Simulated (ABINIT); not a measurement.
An input for ABINIT 10.8.3 (CsBr (Pm-3m)):

```
acell 3*1.0 Angstrom
rprim 
  4.286000000000 0.000000000000 0.000000000000
  0.000000000000 4.286000000000 0.000000000000
  0.000000000000 0.000000000000 4.286000000000
ntypat 2
znucl 55 35
natom 2
typat 1 2
xred 
  0.000000000000 0.000000000000 0.000000000000
  0.500000000000 0.500000000000 0.500000000000
pp_dirpath "pseudos"
pseudos "Cs.upf, Br.upf"
ecut 19
ngkpt 2 2 2
nshiftk 1
shiftk 0 0 0
kptopt 1
chksymbreak 0
istwfk *1
occopt 1
irdwfk 1
optdriver 4
nband 60
gwcalctyp 10
ecutsigx 19
symsigma 1
nkptgw 4
kptgw 
  0.0000000000 0.0000000000 0.0000000000
  0.5000000000 0.0000000000 0.0000000000
  0.5000000000 0.5000000000 0.0000000000
  0.5000000000 0.5000000000 0.5000000000
bdgw 
  1 14
  1 14
  1 14
  1 14
ecuteps 3.9
irdscr 1
ppmodel 1
indata_prefix "in"
outdata_prefix "out"
tmpdata_prefix "tmp"
```

The database entry behind the starting cell differs from later determinations by our own check (0.1 to 0.3 % short, probably kX units), so it need not match the best structure at ambient conditions.

```sh
OMP_NUM_THREADS=1 mpirun -n 4 abinit run.abi > log
```

Estimate wall time and host memory on 4 MPI ranks of Arm Neoverse N1, shared host.

It took 16 s; on shared hardware allow 8.2 s to 33 s. Peak host memory was 0.42 GiB.

[Paths, hosts, dates, memory and timing lines, banners, echoed tables and standing remarks are left out of the program output.]

[Logs are printed without paths, hosts, clocks, repeated set-up lines and the standing remarks that a program may print on its own settings, such as how far it seeks lower states.]

[Runs of the session that timed out or met a known fault of the program may be left out.]

[Hosts, paths, dates, database ids (printed as entryN), source tags and the programs' standing remarks are cut or masked in the printed files.]

[G0W0 gaps are taken among the corrected bands and points alone; a level outside them can change the order at an edge.]

[Where the unnamed code stands beside ABINIT at settings called matched, ABINIT's density can come from a denser mesh and the files from another edition; pairs whose starting gaps differed by over 0.03 eV were left out, so agreement reads better than it is.]
